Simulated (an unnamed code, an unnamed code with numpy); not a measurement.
# NaYS2: photoexcited carriers and the lattice, part 2 of 2

What does a dense electron–hole plasma do to the lattice of NaYS2?

unnamed code; DFT LDA, scalar-relativistic, plane waves, PAW.

So far. Step 3 (Ground state, excited electrons 0 e/cell): At this level the gap is 2.15 eV on the k-mesh of the self-consistent run, which can miss the band edges.

## Step 5: Self-consistent run, excited carriers

The input, input.yaml:

```yaml
crystal:
  lattice:
    - [1.9801999974, 1.1432690015, 6.622333]
    - [-1.9801999974, 1.1432690015, 6.622333]
    - [0.0, -2.286538003, 6.622333]
  atoms:
    - { symbol: Na, position: [1.0, 0.0, 0.0] }
    - { symbol: "Y", position: [0.5, 0.5, 0.5] }
    - { symbol: S, position: [0.2415094531, 0.2415094531, 0.2415094531] }
    - { symbol: S, position: [0.7584905469, 0.7584905469, 0.7584905469] }
kpoints:
  mp_grid: { grid: [12, 12, 12] }
hamiltonian:
  xc: lda
scf:
  occupations: { method: fermi_dirac, width: 0.05, conduction_electrons: 0.04 }
  n_extra_bands: 10
output:
  forces: true
  stress: true
  eigenvalues: true
  populations: true
```

Started as:

```console
dft run input.yaml --threads 4 --pin off --max-ram 8192MiB --backend cpu --events-out ev --progress --plain --runs-dir out
```

Numbers of over 12 decimals in the logs are rounded to 6 here.

Log:

```text
[...]
Crystal: 4 atoms, lattice volume = 89.954 Å³
Basis set: ecut = 420 eV, 1763 PW (Γ), FFT grids on a1−a3, a2−a3, a3
Bands: 27, of which v1, the nominal top of the filled ones, is band 16 counted from 1 (15 counted from 0)
Symmetry: 12 space group operations
[...]
k-points: 189 of 1728
[...]
k-point 2: bands = [... 12 lower, 3.8353, 4.3640, 5.1182, 5.2966, 8.6268, 9.3529, 9.4699, 10.1771, ... 7 higher]
  k-point 188: bands = [... 12 lower, 3.8070, 3.8477, 5.3189, 5.3189, 8.8607, 8.8607, 9.0712, 10.9205, ... 7 higher]
--- Löwdin populations: 4 sites ---
  site symbol       q [e]
     0     Na      8.3418
     1      Y     10.3728
     2      S      6.5889
     3      S      6.5889
  spilling = 0.003362 (of n_electrons = 32.000000)
[key lines of the parts left out:]
SCF converged after 9 iterations
Free energy (F): -6958.781959 eV
Fermi energy:    6.551568 (holes 5.381880, electrons 7.721256) eV
P = ⅓ Tr σ = -2.7371 GPa (-27.371 kbar)
```

It took 5.8 s on 4 threads of Arm Neoverse V2, shared host; peak memory 0.59 GiB; 22 s of CPU time.

## Step 6: Phonons, excited electrons 0.04 e/cell

Changes to input.yaml since step 5:

```diff
@@ -18,5 +18,5 @@
 output:
-  forces: true
-  stress: true
   eigenvalues: true
-  populations: true
+phonons:
+  method: fd
+  supercell: [1, 1, 1]
```

Log:

```text
[...]
Crystal: 4 atoms, lattice volume = 89.954 Å³
Basis set: ecut = 420 eV, 1763 PW (Γ)
Bands: 27, of which v1, the nominal top of the filled ones, is band 16 counted from 1 (15 counted from 0)
Symmetry: 12 space group operations
k-points: 189 of 1728
[...]
k-point 2: bands = [... 12 lower, 3.8354, 4.3641, 5.1182, 5.2966, 8.6269, 9.3530, 9.4700, 10.1771, ... 7 higher]
  k-point 188: bands = [... 12 lower, 3.8071, 3.8478, 5.3190, 5.3190, 8.8608, 8.8608, 9.0713, 10.9206, ... 7 higher]
[...]
ASR residual: 2.127e-4 → 0.000e0 eV/Å²; symmetrization residual: 1.250e-4 eV/Å²
  largest component of a force at the reference: 3.3e-2 eV/Å
  ASR residual per site (eV/Å²): 1.90e-5 2.13e-4 1.11e-4 1.11e-4
[...]
[key lines of the parts left out:]
SCF converged after 12 iterations
Free energy (F): -6958.781960 eV
Fermi energy:    6.551624 (holes 5.381933, electrons 7.721315) eV
```

Run time: 60 s. Hardware: 4 threads; peak memory 1.3 GiB.

## Step 7: Self-consistent run, excited carriers

input.yaml, the sections that differ from step 6:

```yaml
scf:
  occupations: { method: fermi_dirac, width: 0.05, conduction_electrons: 0.16 }
  n_extra_bands: 10
output:
  forces: true
  stress: true
  eigenvalues: true
  populations: true
# crystal, kpoints, hamiltonian: as in step 6
# phonons: removed
```

Log:

```text
[...]
Crystal: 4 atoms, lattice volume = 89.954 Å³
Basis set: ecut = 420 eV, 1763 PW (Γ), FFT grids on a1−a3, a2−a3, a3
Bands: 27, of which v1, the nominal top of the filled ones, is band 16 counted from 1 (15 counted from 0)
Symmetry: 12 space group operations
[...]
k-points: 189 of 1728
[...]
k-point 2: bands = [... 12 lower, 3.8083, 4.3264, 5.0744, 5.2421, 8.6638, 9.3969, 9.4989, 10.1800, ... 7 higher]
  k-point 188: bands = [... 12 lower, 3.7823, 3.8012, 5.2690, 5.2690, 8.9092, 8.9092, 9.1007, 10.9053, ... 7 higher]
--- Löwdin populations: 4 sites ---
  site symbol       q [e]
     0     Na      8.3442
     1      Y     10.4263
     2      S      6.5588
     3      S      6.5588
  spilling = 0.003497 (of n_electrons = 32.000000)
[key lines of the parts left out:]
SCF converged after 9 iterations
Free energy (F): -6958.475320 eV
Fermi energy:    6.572504 (holes 5.208137, electrons 7.936870) eV
P = ⅓ Tr σ = -2.8539 GPa (-28.539 kbar)
```

The job ended after 5.8 s (4 threads; peak memory 0.6 GiB).

Forces of up to 0.12 eV/Å remain, so this geometry is not at rest at this level.

## Step 8: Phonons, excited electrons 0.16 e/cell

Changes to input.yaml since step 7:

```diff
@@ -18,5 +18,5 @@
 output:
-  forces: true
-  stress: true
   eigenvalues: true
-  populations: true
+phonons:
+  method: fd
+  supercell: [1, 1, 1]
```

Log:

```text
[...]
Crystal: 4 atoms, lattice volume = 89.954 Å³
Basis set: ecut = 420 eV, 1763 PW (Γ)
Bands: 27, of which v1, the nominal top of the filled ones, is band 16 counted from 1 (15 counted from 0)
Symmetry: 12 space group operations
k-points: 189 of 1728
[...]
k-point 2: bands = [... 12 lower, 3.8084, 4.3264, 5.0744, 5.2422, 8.6639, 9.3969, 9.4990, 10.1800, ... 7 higher]
  k-point 188: bands = [... 12 lower, 3.7824, 3.8012, 5.2690, 5.2690, 8.9093, 8.9093, 9.1007, 10.9053, ... 7 higher]
[...]
ASR residual: 4.145e-4 → 0.000e0 eV/Å²; symmetrization residual: 3.277e-4 eV/Å²
  largest component of a force at the reference: 1.2e-1 eV/Å
  ASR residual per site (eV/Å²): 4.14e-4 7.73e-5 2.46e-4 2.46e-4
[...]
[key lines of the parts left out:]
SCF converged after 12 iterations
Free energy (F): -6958.475321 eV
Fermi energy:    6.572555 (holes 5.208183, electrons 7.936928) eV
```

Elapsed: 61 s, on 4 threads; peak memory 1.2 GiB.

## Step 9: Self-consistent run, excited carriers

input.yaml, the sections that differ from step 8:

```yaml
scf:
  occupations: { method: fermi_dirac, width: 0.05, conduction_electrons: 0.4 }
  n_extra_bands: 10
output:
  forces: true
  stress: true
  eigenvalues: true
  populations: true
# crystal, kpoints, hamiltonian: as in step 8
# phonons: removed
```

Log:

```text
[...]
Crystal: 4 atoms, lattice volume = 89.954 Å³
Basis set: ecut = 420 eV, 1763 PW (Γ), FFT grids on a1−a3, a2−a3, a3
Bands: 27, of which v1, the nominal top of the filled ones, is band 16 counted from 1 (15 counted from 0)
Symmetry: 12 space group operations
[...]
k-points: 189 of 1728
[...]
k-point 2: bands = [... 12 lower, 3.7596, 4.2556, 4.9917, 5.1377, 8.7437, 9.4924, 9.5548, 10.1917, ... 7 higher]
  k-point 188: bands = [... 12 lower, 3.7384, 3.7384, 5.1744, 5.1744, 9.0130, 9.0130, 9.1621, 10.8758, ... 7 higher]
--- Löwdin populations: 4 sites ---
  site symbol       q [e]
     0     Na      8.3477
     1      Y     10.5313
     2      S      6.4996
     3      S      6.4996
  spilling = 0.003808 (of n_electrons = 32.000000)
[key lines of the parts left out:]
SCF converged after 9 iterations
Free energy (F): -6957.754545 eV
Fermi energy:    6.602862 (holes 4.979300, electrons 8.226424) eV
P = ⅓ Tr σ = -2.9246 GPa (-29.246 kbar)
```

Wall time 5.8 s (4 threads); peak memory 0.6 GiB; 22 s of CPU time.

## Step 10: Phonons, excited electrons 0.4 e/cell

Changes to input.yaml since step 9:

```diff
@@ -18,5 +18,5 @@
 output:
-  forces: true
-  stress: true
   eigenvalues: true
-  populations: true
+phonons:
+  method: fd
+  supercell: [1, 1, 1]
```

Log:

```text
[...]
Crystal: 4 atoms, lattice volume = 89.954 Å³
Basis set: ecut = 420 eV, 1763 PW (Γ)
Bands: 27, of which v1, the nominal top of the filled ones, is band 16 counted from 1 (15 counted from 0)
Symmetry: 12 space group operations
k-points: 189 of 1728
[...]
SCF iter   1: F=—  HF=-6958.157598 eV  |F-HF|=—  |Δ(HF+E_count)|=         —  Δρ=3.23e-2  dr2=1.18e0  ethr=3.10e-3  ⟨swp⟩=6.2  Hψ=24408  notcnv=0  defer=25
[...]
k-point 2: bands = [... 12 lower, 3.7596, 4.2556, 4.9918, 5.1378, 8.7437, 9.4925, 9.5548, 10.1918, ... 7 higher]
  k-point 188: bands = [... 12 lower, 3.7384, 3.7384, 5.1744, 5.1744, 9.0131, 9.0131, 9.1622, 10.8759, ... 7 higher]
[...]
ASR residual: 4.199e-4 → 0.000e0 eV/Å²; symmetrization residual: 1.637e-4 eV/Å²
  largest component of a force at the reference: 2.7e-1 eV/Å
  ASR residual per site (eV/Å²): 4.20e-4 1.12e-4 1.61e-4 1.61e-4
[...]
[key lines of the parts left out:]
SCF converged after 12 iterations
Free energy (F): -6957.754546 eV
Fermi energy:    6.602908 (holes 4.979342, electrons 8.226475) eV
```

It took 58 s on 4 threads; peak memory 1.2 GiB.

## Step 11: The series

This step: DFT LDA, scalar-relativistic, plane waves, PAW (unnamed code with numpy post-processing).

At the cell of the ground state; adiabatic phonons, no LO-TO term. Series, by row:

| x electrons a cell held in the conduction bands (e/cell) | carriers (cm^-3) | pressure change (GPa) | gap between the band sets (eV) | Fermi level - valence top (eV) | largest force component (eV/Å) | highest Γ mode (cm⁻¹) | lowest optical Γ mode (cm⁻¹) | lowest mode off Γ (cm⁻¹) |
| --- | --- | --- | --- | --- | --- | --- | --- | --- |
| 0 | 0 | 0 | 2.147 | - | 1.00e-4 | 264.1 | 112.9 | - |
| 0.04 | 4.45e20 | -0.06 | 2.173 | - | 0.0334 | 263.2 | 113.4 | - |
| 0.16 | 1.78e21 | -0.177 | 2.248 | - | 0.12 | 260.1 | 114.3 | - |
| 0.4 | 4.45e21 | -0.247 | 2.396 | - | 0.268 | 253.1 | 114.9 | - |

Table of frequency by x electrons a cell held in the conduction bands:

| x electrons a cell held in the conduction bands (e/cell) | highest Γ mode (cm⁻¹) | lowest optical Γ mode (cm⁻¹) |
| --- | --- | --- |
| 0.000 | 264 | 113 |
| 0.040 | 263 | 113 |
| 0.160 | 260 | 114 |
| 0.400 | 253 | 115 |

## Step 12: Summary of results

```json
{
  "x electrons a cell held in the conduction bands (e/cell), first and last": "0 and 0.4",
  "carriers (cm^-3), first and last": "0 and 4.45e21",
  "pressure change (GPa), first and last": "0 and -0.247",
  "gap between the band sets (eV), first and last": "2.147 and 2.396",
  "largest force component (eV/Å), first and last": "1.00e-4 and 0.268",
  "highest Γ mode (cm⁻¹), first and last": "264.1 and 253.1",
  "lowest optical Γ mode (cm⁻¹), first and last": "112.9 and 114.9"
}
```

What this shows: With 0.4 excited electrons a cell the highest zone-centre frequency falls by 4.2 %. The highest zone-centre frequency goes from 264 to 253 cm⁻¹ at the last point. At the last point the carriers lower the mean pressure on the clamped cell by 0.2 GPa. Frequencies are ranked by size, not followed by pattern, so where modes cross a single mode can soften far more than these figures show. In the members of the series only the zone centre was solved for the phonons. The ions stay at their ground-state places. The gap column is the Kohn–Sham value and leaves out the change in screened exchange among the carriers. Electrons and holes keep separate Fermi levels, as after a light pulse and before recombination. Spin–orbit coupling is left out, which can shift and split bands of the heavier elements.

[Launcher and loader lines and one remark on files are left out of these logs.]

[Logs are printed without paths, hosts, clocks, repeated set-up lines and the standing remarks that a program may print on its own settings, such as how far it seeks lower states.]

[Hosts, paths, dates, database ids (printed as entryN), source tags and the programs' standing remarks are cut or masked in the printed files.]
